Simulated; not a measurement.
# Charge state +1 of P_i (6-fold void) in BP (F-43m), part 2 of 2

How does the lattice of BP (F-43m) respond to P_i (6-fold void) at charge +1, and which states lie at the filling edge? The model is a cell of 54 host atoms with 1 P put in.

Plane-wave PAW DFT, r2SCAN; relaxation and single points of a defect supercell at fixed charge in a uniform background.

So far. Step 2 (Geometry, r2SCAN): Among the bonds that opened: B39–P50 1.96 to 2.81 Å; B39–P20 1.96 to 2.81 Å.

## (3) Single point

Level of this step: plane-wave PAW DFT, r2SCAN; single point of a charged defect supercell on the structure relaxed with r2SCAN.

This run also reports how far each state near the gap is spread.

qp1.point/input.yaml reads:

```yaml
crystal:
  checkpoint: "../qp1.relax.run"
  host: checkpoint
total_charge: 1
basis:
  ecutwfc: 500
  xc_grid: 2
hamiltonian:
  xc: r2scan
kpoints:
  mp_grid: { grid: [2, 2, 2], shift: [0.5, 0.5, 0.5] }
scf:
  occupations: { method: fixed }
  max_iter: 60
output:
  forces: true
  eigenvalues: true
  charged_corrections:
    epsilon: 9.31
    static_epsilon: 9.42
    defect_position: [0.791667, 0.125, 0.291667]
  eigenstates: { localisation: true }
  populations: true
  band_densities: [{ bands: [v1, v1] }, { bands: [c1, c1] }]
  write_density: true
  write_potential: true
  volumetric_format: npy
checkpoint:
  read: "../qp1.relax.run"
  write: "../qp1.point.run"
  compress: false
  write_wavefunctions: false
  write_every: 100000
```

On the command line:

```bash
$ dft run input.yaml --threads 4 --pin off --max-ram 7536MiB --backend cpu --events-out ev --progress --plain --runs-dir out
```

Numbers of over 12 decimals in the logs are rounded to 6 here.

The program printed:

```text
[...]
crystal.checkpoint: the structure is that of <dir>, a `relax` run, at its step 17: its result, under r2scan at a charge of 1 e; 55 atoms read, 0 with a starting moment; crystal.structure_sha256 for this input is
[...]
Crystal: 55 atoms, lattice volume = 630.197 Å³
Basis set: ecut = 500 eV, 16049 PW (Γ), exchange–correlation on 144×144×144 points (8 copies of the dense FFT grid, shifted against one another)
Bands: 165, of which v1, the nominal top of the filled ones, is band 110 counted from 1 (109 counted from 0)
Symmetry: 1 space group operations
[...]
k-points: 4 of 8 (time reversal used)
[...]
SCF iter   1: F=—  HF=-25511.521528 eV  |F-HF|=—  |Δ(HF+E_count)|=         —  Δρ=2.22e-6  dr2=2.05e-8  dr2_τ=2.78e-10  ethr=2.94e-11  ⟨swp⟩=3.0  Hψ=1545  notcnv=0
[...]
SCF iter   2: F=-25511.521528 eV  HF=-25511.521528 eV  |F-HF|=4.77e-9  |Δ(HF+E_count)|=   7.60e-9  Δρ=1.38e-6  dr2=7.95e-9  dr2_τ=9.56e-11  ethr=9.30e-12  ⟨swp⟩=8.0  Hψ=3105  notcnv=0
SCF 1 converged in 2 iterations: F = -25511.521528 eV  dr2 = 7.95e-9
[...]
SCF converged after 2 iterations
Free energy (F): -25511.521528 eV
[...]
Internal energy: -25511.521528 eV  (E = F + TS)
E sigma→0 (E₀):  -25511.521528 eV
Fermi energy:    9.807872 eV
[...]
--- Forces (eV/Å), atoms counted from 1 ---
  atom   1  B     -0.00015828     0.00007771     0.00108890
  atom   2  P     -0.00056455     0.00002221    -0.00085350
  atom   3  B     -0.00311697     0.00250286     0.00060855
  [... 16 atoms left out ...]
  atom  20  P      0.00077851     0.00106778     0.00032854
  [... 1 atom left out ...]
  atom  22  P     -0.00242588    -0.00079480    -0.00050293
  [... 15 atoms left out ...]
  atom  38  P     -0.00001759    -0.00040293     0.00224017
  atom  39  B      0.00156053     0.00244961    -0.00060901
  [... 1 atom left out ...]
  atom  41  B     -0.00060174    -0.00070264     0.00159813
  [... 3 atoms left out ...]
  atom  45  B      0.00257053    -0.00278329     0.00101488
  [... 4 atoms left out ...]
  atom  50  P      0.00124577     0.00207431     0.00125401
  [... 1 atom left out ...]
  atom  52  P     -0.00069944    -0.00264560    -0.00052081
  [... 2 atoms left out ...]
  atom  55  P      0.00257533     0.00364815     0.00045780
  max |Σ_I F_I| component: 2.21e-3 eV/Å
--- Charged-cell corrections in eV (Makov–Payne, q = +1.000 e, ε = 9.310 of the electrons, 9.420 with the ions) ---
[...]
E_corr1          = +0.260527  (monopole, q²α_M/2εL)
  F Makov-Payne    = n/a  (the rows are of the electrons' constant alone; dft place-levels tells what screens the charge)
[...]
--- Band table (eV) ---
[...]
[... further k-points left out ...]
--- Löwdin populations: 55 sites ---
  site symbol       q [e]
     0      B      3.7106
     1      P      4.2225
     2      B      3.6555
  [... 16 atoms left out ...]
    19      P      4.2773
  [... 1 atom left out ...]
    21      P      4.2378
  [... 15 atoms left out ...]
    37      P      4.2599
    38      B      3.4790
  [... 1 atom left out ...]
    40      B      3.6756
  [... 3 atoms left out ...]
    44      B      3.6555
  [... 4 atoms left out ...]
    49      P      4.2773
  [... 1 atom left out ...]
    51      P      4.2378
  [... 2 atoms left out ...]
    54      P      4.5920
  spilling = 0.009365 (of n_electrons = 220.000000)
--- Band densities, each state counted as filled ---
  window                                       electrons  max residual (eV)  cut levels
  bands: [v1, v1]                               2.000000             3.1e-9           0
  bands: [c1, c1]                               2.000000             2.1e-5           0
```

Wall time 28 s (4 threads of Arm Neoverse V2, shared host); peak memory 2.6 GiB; 1.8 min of CPU time.

States next to the filling edge at the first k-point, on the run's own zero (eigenstates.tsv). The participation number counts the atoms that a state is spread over, of 55; bands count from 0.

```csv
spin,band,energy (eV),occupation,participation,largest share on,share
both,104,8.261,2.00,51.0,B35,0.03
both,105,8.372,2.00,47.3,P34,0.05
both,106,8.557,2.00,19.3,P55,0.16
both,107,8.963,2.00,15.3,P55,0.21
both,108,9.203,2.00,52.6,B19,0.03
both,109,9.282,2.00,49.0,P55,0.06
both,110,10.507,0.00,9.8,B39,0.29
both,111,10.699,0.00,16.4,P55,0.16
both,112,11.332,0.00,45.7,P34,0.06
both,113,11.473,0.00,45.5,P42,0.04
both,114,11.548,0.00,49.3,P10,0.03
```

Under r2SCAN at the first k-point of a 2×2×2 shifted mesh, the highest filled state is spread over 49 of 55 atoms, and the lowest empty one, 1.23 eV above it, is spread over 10 of 55 atoms.

Löwdin populations of the atoms near the centre, and their excess over far atoms of the same element, which can also hold differences between inequivalent host sites (the log counts sites from 0):

```
atom  distance from the centre (Å)  electrons  excess
 P55                          0.78      4.592   0.368
 P38                          1.96      4.260   0.035
  B3                          1.99      3.656  -0.029
 B45                          2.00      3.656  -0.029
 P50                          2.07      4.277   0.053
 P20                          2.08      4.277   0.053
 B39                          2.52      3.479  -0.205
 B41                          2.92      3.676  -0.009
```

Smooth density of the highest filled band in the ab plane at fractional z = 0.292, through the centre, with atoms of P and B within 0.45 Å of it.

Ten steps, logarithmic in the rise over the least value, from '_' (0.03 × 1e-2 Å⁻³) to '@' (3.45 × 1e-2 Å⁻³), each cell a mean:
```
##**##%%%%##++++++++++****++##%%%%####%%%%%%@@%%%%####
##**++**%%%%++==++++==++****++##@@%%**++**##%%@@@@%%%%
##**====**##++--====--==******==##%%**==::==**%%@@%%##
++++==----====--====----==**##**++**++--__..==**####**
--==----::..::--====--::--==++****++==--..__..--++++++
--::::::::....::==++==--::--==++****++==::..__..--==++
==--::--::::..::==++++==------====******==--::..::--++
==========--::::--++++++========++++++++++==--------==
========++==--....::==========++++++++++==========----
------======::..::::::::::------==++++==----======----
::::..::--==--------::....--++******==--::::--======--
--..____..--==++====::::..--++##%%%%**--....::--======
--::..____..--======--::::::--**##%%##++::____..::--==
----::..____::--====--::--======**####**==..____..::--
====--::....::--====--::--==++**++******++==::__::====
++==--------::--========--==**########******++--::==**
**==----====------====++++++**##%%####****####**--==++
====::::====----------==++**##%%%%##++==--++####++::--
........--========--::::--**%%@@@@%%++++++--==**##**==
==..____..--======--::....==**%%@@%%####%%%%++==**##**
**--..____::--======--..__..--**%%%%%%%%%%@@%%++==**##
**++--::....::--======::..__..==**%%@@@@%%%%@@##--++**
******++==----====++**==------==**%%@@@@@@%%%%##====**
##**####**++==++++++****==++******##%%@@@@@@%%**++++##
```
Columns run along a (9.6 Å), rows up along b (9.6 Å). Atoms in or near the plane, at fractional coordinates: P at (0.25, 0.25), B at (0.02, 0.00), P at (0.25, 0.59), B at (0.00, 0.34), P at (0.26, 0.92), B at (0.00, 0.67), B at (0.33, 0.00), P at (0.58, 0.59), B at (0.33, 0.34), P at (0.58, 0.91), B at (0.33, 0.67), P at (0.92, 0.26), P at (0.92, 0.59), B at (0.67, 0.35) and more.

Smooth density of the lowest empty band in the ab plane at fractional z = 0.292, through the centre, with atoms of P and B within 0.45 Å of it.

Values in units of 1e-2 Å⁻³, 13 rows by 16 columns, each cell a mean:
```
0.7 0.6 0.7 0.7 1.0 0.7 1.4 1.4 0.6 0.7 1.2 2.4 0.9 1.9 3.4 0.9
0.5 0.5 0.4 0.4 0.4 0.6 0.2 0.5 0.4 0.4 1.3 2.7 1.7 0.9 2.5 0.9
0.8 0.7 0.4 0.2 0.1 0.3 0.2 0.1 0.3 1.2 1.0 0.6 0.8 0.4 0.6 0.8
1.0 0.8 0.4 0.2 0.2 0.3 0.3 0.2 0.2 0.6 1.7 0.9 0.2 0.1 0.1 0.3
0.3 0.4 0.2 0.2 0.2 0.2 0.2 0.2 0.5 0.9 0.7 0.4 0.1 0.0 0.1 0.1
0.1 0.2 0.6 0.7 0.2 0.1 0.1 0.1 0.2 0.6 0.8 0.4 0.1 0.1 0.1 0.1
0.1 0.1 0.3 0.7 0.4 0.2 0.4 0.4 0.4 0.6 0.8 0.4 0.1 0.0 0.1 0.1
0.1 0.1 0.1 0.2 0.3 0.6 0.8 0.7 0.6 0.5 0.8 0.8 0.3 0.1 0.1 0.1
0.2 0.1 0.1 0.1 0.1 0.3 0.9 0.8 0.4 0.5 0.8 0.7 0.4 0.1 0.1 0.2
0.1 0.1 0.1 0.1 0.1 0.1 0.2 0.7 1.8 2.6 1.5 0.4 0.1 0.1 0.1 0.1
0.1 0.1 0.0 0.1 0.1 0.1 0.1 0.4 1.0 2.0 2.9 2.5 1.1 0.4 0.1 0.1
0.4 0.3 0.1 0.1 0.1 0.2 0.2 0.7 1.6 1.4 1.0 3.2 3.5 1.5 0.2 0.2
0.9 0.9 0.5 0.4 0.5 0.7 1.2 0.5 1.9 3.1 1.6 1.9 2.5 3.1 1.1 0.5
```
Columns run along a (9.6 Å), rows up along b (9.6 Å). Atoms in or near the plane, at fractional coordinates: P at (0.25, 0.25), B at (0.02, 0.00), P at (0.25, 0.59), B at (0.00, 0.34), P at (0.26, 0.92), B at (0.00, 0.67), B at (0.33, 0.00), P at (0.58, 0.59), B at (0.33, 0.34), P at (0.58, 0.91), B at (0.33, 0.67), P at (0.92, 0.26), P at (0.92, 0.59), B at (0.67, 0.35) and more.

Electrostatic potential energy in the ab plane at fractional z = 0.292, through the centre, with atoms of P and B within 0.45 Å of it. With pseudopotentials it is smooth inside the atoms' cores, unlike the true potential.

Ten even steps from '_' (-49 eV) to '@' (12 eV), each cell a mean:
```
++--++##**--==**##++==##%%++==++##%%%%@@@@%%%%##**##%%
%%%%%%%%**..__..**%%%%%%%%==____--##%%@@@@@@%%**----++
**%%@@@@%%==____--##@@@@@@**..____++%%@@@@@@@@##--..::
++%%@@@@@@%%++--==##@@@@@@%%**::::++%%@@@@@@@@@@##==--
##%%@@@@@@@@%%####%%@@@@@@@@@@%%**##%%@@@@@@@@@@@@%%##
##%%@@@@@@@@@@%%####@@@@@@@@@@@@%%##%%@@@@@@@@@@@@%%##
--**@@@@@@@@@@##==--**@@@@@@@@@@%%====**@@@@@@@@@@##==
..--##%%%%##%%%%++..::##%%%%##%%%%++..--##%%%%##%%%%==
++==**%%**--==**##++==##%%**----**##++==**%%**--==**##
%%%%%%%%++____::**%%%%%%%%**..__..**%%%%%%%%++..__::**
%%@@@@@@##--____--%%@@@@@@%%==____==%%@@@@@@##--____==
%%@@@@@@@@##==--==##@@@@@@@@%%++--++%%@@@@@@@@##==--++
%%@@@@@@@@@@%%####%%@@@@@@@@@@%%%%##%%@@@@@@@@@@%%####
##@@@@@@@@@@@@%%##%%@@@@@@@@@@@@%%****%%@@@@@@@@@@%%##
--**%%@@@@@@@@##==--**%%@@%%%%@@##--::++%%@@@@@@@@%%==
..::##%%%%%%%%%%==..--##%%**++##%%++..::**%%%%##%%%%++
++==**%%**--==**##++==##%%++::::**##**++##%%**----**##
%%%%%%%%**..__::**%%%%%%%%**--..--##%%%%%%%%**..__..**
%%@@@@@@%%--____==%%@@@@@@%%##====##%%@@@@@@%%==____--
%%@@@@@@@@##==--==##@@@@@@@@@@%%########%%@@@@%%++--==
%%@@@@@@@@@@%%####%%@@@@@@@@@@@@@@%%++::--**%%@@%%%%%%
##@@@@@@@@@@@@%%##%%@@@@@@@@@@@@@@%%**..__..**@@@@%%##
--++%%@@@@@@@@##==--**@@@@@@@@@@@@@@%%==....++%%@@%%++
....++%%%%%%%%%%==..--##%%%%%%%%%%%%@@%%**++**%%%%%%**
```
Columns run along a (9.6 Å; values clipped at the 3rd and 97th percentile), rows up along b (9.6 Å). Atoms in or near the plane, at fractional coordinates: P at (0.25, 0.25), B at (0.02, 0.00), P at (0.25, 0.59), B at (0.00, 0.34), P at (0.26, 0.92), B at (0.00, 0.67), B at (0.33, 0.00), P at (0.58, 0.59), B at (0.33, 0.34), P at (0.58, 0.91), B at (0.33, 0.67), P at (0.92, 0.26), P at (0.92, 0.59), B at (0.67, 0.35) and more.

## (4) What came out

```
charge                                                                 : +1
total moment                                                           : none, the run has no spin polarisation
energy gained in the first finished relaxation of this state as set up : 5.51 eV, from the start as set up
largest displacement from the places given at the start                : 0.78 Å
neighbours of P55                                                      : B 1.76, P 2.08, P 2.08, B 2.40, B 2.40, P 2.55, B 2.61 Å
highest filled state at the first k-point                              : spread over 49 of 55 atoms
lowest empty state at the first k-point                                : 1.23 eV above it, spread over 10 of 55 atoms
```

**Reading.** At charge +1 the cell relaxes by 5.51 eV from its start (a figure that depends in part on that start) in its first finished relaxation; after the last one (r2SCAN) atoms stand up to 0.78 Å from the places given at the start; at the first k-point the highest filled state is spread over 49 of 55 atoms and the lowest empty one lies 1.23 eV above it. The energy fell by 5.513 eV from the randomly displaced start; against the sites as typed, P55 ends farthest off, by 0.78 Å, once the mean shift is taken out. P55 ends 0.78 Å from where it was put, so the defect's name tells the start alone. Limits: r2SCAN makes the gap too small and tends to spread out bound carriers.

[Logs are printed without paths, hosts, clocks, repeated set-up lines and the standing remarks that a program may print on its own settings, such as how far it seeks lower states.]

[Hosts, paths, dates, database ids (printed as entryN), source tags and the programs' standing remarks are cut or masked in the printed files.]

[A defect's name tells the site on which it was built; relaxed atoms can leave that site.]

[For some hosts the program warned that the k-mesh of the response run may be too coarse for force constants and the static dielectric constant; such warnings are not shown here.]
